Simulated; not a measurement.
# CaMn2Ge2: exchange against doping, a fit and a prediction

How does one exchange coupling of CaMn2Ge2 follow doping? One row of the series is withheld as a test of the fit.

Method: LDA; plane-wave spin-polarised DFT, collinear, default PAW files, exchange couplings from one run's states.

In doubt: couplings from runs with rigid moments are approximate, which bears on exchange couplings and what follows from them.

**1. The structure**

It takes space group I4/mmm (No. 139, tetragonal). The conventional cell has a = 4.170 Å, b = 4.170 Å, c = 10.880 Å, α = 90.00°, β = 90.00°, γ = 90.00°. Nearest to Ca lie 8 Ge at 3.22 Å and 8 Mn at 3.43 Å. Nearest to Mn lie 4 Ge at 2.53 Å and 4 Mn at 2.95 Å and 4 Ca at 3.43 Å. Nearest to Ge lie 4 Mn at 2.53 Å and 1 Ge at 2.59 Å and 4 Ca at 3.22 Å. Farther neighbours are not listed.

**2. The reference run**

The input, input.yaml:

```yaml
crystal:
  lattice:
    - [-2.085, 2.085, 5.44]
    - [2.085, -2.085, 5.44]
    - [2.085, 2.085, -5.44]
  atoms:
    - { symbol: Ca, position: [0.0, 0.0, 0.0] }
    - { symbol: Mn, position: [0.75, 0.25, 0.5], spin: 2.9 }
    - { symbol: Mn, position: [0.25, 0.75, 0.5], spin: -2.9 }
    - { symbol: Ge, position: [0.381, 0.381, 0.0] }
    - { symbol: Ge, position: [0.619, 0.619, 0.0] }
magnetization:
  spin_polarized: true
kpoints:
  mp_grid: { grid: [12, 12, 12] }
  band_path:
    path:
      - [0.0, 0.0, 0.0]
      - [0.0, 0.0, 0.5]
      - [0.25, 0.25, 0.25]
      - [0.0, 0.5, 0.0]
      - [0.0, 0.0, 0.0]
      - [0.5, 0.5, -0.5]
      - [0.2867243678, 0.7132756322, -0.2867243678]
    npoints: 11
hamiltonian:
  xc: lda
scf:
  occupations: { method: fermi_dirac, width: 0.15 }
  lower_state_search: "off"
output:
  write_bands: true
  eigenstates:
    nscf_kmesh: { grid: [14, 14, 14] }
    top_band: c68
    exchange_couplings: { magnetic: [{ species: Mn }] }
checkpoint:
  read: ground.run
```

On the command line:

```
dft run input.yaml --threads 4 --pin off --max-ram 8192MiB --backend cpu --events-out ev --progress --plain --runs-dir out
```

Numbers of over 12 decimals in the logs are rounded to 6 here.

The log of the run:

```text
[...]
k-point 0 ↑: bands = [... 30 lower, 9.7424, 9.7424, 10.8548, 10.8548, 11.1125, 11.2791, 11.8036, 11.9101, ... 8 higher]
  k-point 1 ↑: bands = [... 30 lower, 9.5142, 9.7232, 10.5312, 10.6116, 11.2374, 11.3138, 11.7503, 12.0013, ... 8 higher]
  k-point 2 ↑: bands = [... 30 lower, 9.2239, 9.6456, 10.0384, 10.2369, 11.2802, 11.3048, 11.6450, 12.1165, ... 8 higher]
  k-point 162 ↓: bands = [... 30 lower, 9.2795, 10.1006, 10.5607, 11.0462, 11.0462, 11.3165, 11.9208, 12.5586, ... 8 higher]
[key lines of the parts left out:]
SCF converged after 3 iterations
Magnetization: 0.0000 μB (34.0000 up, 34.0000 down)
Free energy (F): -17887.741648 eV
Fermi energy:    10.712516 eV
```

It took 7.1 min on 4 threads of Arm Neoverse V1, shared host; peak memory 2.7 GiB.

No rotation is typed; constrained moments failed or did not fit here, and the run fell back to rigid ones.

The state is antiferromagnetic, the couplings are taken by the formula for rigid moments, and E = −Σ J_ij e_i·e_j over ordered pairs of unit vectors. The series follows the Mn–Mn pairs at 4.17 Å that are the strongest in this run. The other runs add or remove electrons against a uniform background charge and converge the same order anew.

**3. The series**

| added electrons n (a cell) | J (meV) | mean-field temperature (K) | largest moment (μB) | cheapest rotation on the mesh | gap |
| --- | --- | --- | --- | --- | --- |
| -0.5 | 14.19 | 633 | 2.97 | negative | none |
| -0.2 | ? | ? | ? | ? | ? |
| 0 | 10.93 | 687 | 2.87 | negative | none |
| +0.2 | 9.575 | 688 | 2.83 | negative | none |
| +0.5 | 8.02 | 675 | 2.75 | negative | none |

The cheapest rotation is the lowest energy of a small turn of the moments; a negative one marks a state that is not the lowest by its couplings. Wanted: J at added electrons n = -0.2.

**4. The fit**

J follows the band filling; over a short range a straight line is the first thing to try: |J| = a + b n.

| x = n | y = \|J\| | x − x̄ | y − ȳ | fit |
| --- | --- | --- | --- | --- |
| -0.5 | 14.19 | -0.55 | 3.51 | 14.11 |
| 0 | 10.93 | -0.05 | 0.251 | 10.99 |
| 0.2 | 9.575 | 0.150 | -1.10 | 9.743 |
| 0.5 | 8.02 | 0.45 | -2.66 | 7.872 |

With x̄ = 0.05 and ȳ = 10.68, least squares gives b = Σ(x − x̄)(y − ȳ)/Σ(x − x̄)² = -6.237 and a = ȳ − b x̄ = 10.99. At x = -0.2 the line gives y = 12.24, so J = 12.2 meV.

**5. What came out**

```yaml
j_predicted_by_the_fit: 12.2 meV
j_of_the_withheld_run: 12.4 meV
mean_field_temperature_of_the_withheld_run: 676 K
largest_moment_of_the_withheld_run: 2.92 μB
its_cheapest_rotation_and_gap: negative, none
```

The fit predicts 12.2 meV, and the withheld run gave 12.4 meV: a miss of 1.3 %. The line holds the rows used within 2 % of J. The size of J changes by -6.2 meV for each added electron a cell. In 5 of the 5 runs the program gave no Tyablikov temperature (state not lowest). In every row the state is not the lowest by its own couplings, so another order may lie lower. Where the cheapest rotation is negative the state is not the lowest by its own couplings, or nearly so, and the mean-field temperature can be that of another order; the fit is made on J alone.

Caveats: Couplings at rigid moments can miss size and sign. Doping is by a uniform background charge. Temperatures are mean-field values for classical spins, which lie above the model's own transition. Against total energies, these couplings put the other orders at 54 meV («antiferro q=(1/2,1/2,1/2) +−−+», self-consistent 50), -11 meV («ferro ++», self-consistent 81) and 93 meV («antiferro q=(0,0,1/2) +−−+», self-consistent 148) a magnetic atom above «antiferro +−» (free energies at a smearing of 0.15 eV; pairs out to 11.8 Å, the last 1 Å of which moves the sums by up to 2.8 meV; q in fractions of the reciprocal vectors of the smallest cell). The cell is a database entry; whether it is the phase that this substance takes at low temperature was not checked, so the results belong to this structure alone. The program's own search for lower states was off in the run that this rests on.

[Logs and program files are shortened in this print: banners, set-up blocks, solver, clock and traceback lines can be left out without a mark of their own.]

[Logs are printed without paths, hosts, clocks, repeated set-up lines and the standing remarks that a program may print on its own settings, such as how far it seeks lower states.]

[Hosts, paths, dates, database ids (printed as entryN), source tags and the programs' standing remarks are cut or masked in the printed files.]

[Where a cell is said to come from a database of computed structures, the database is the Materials Project.]
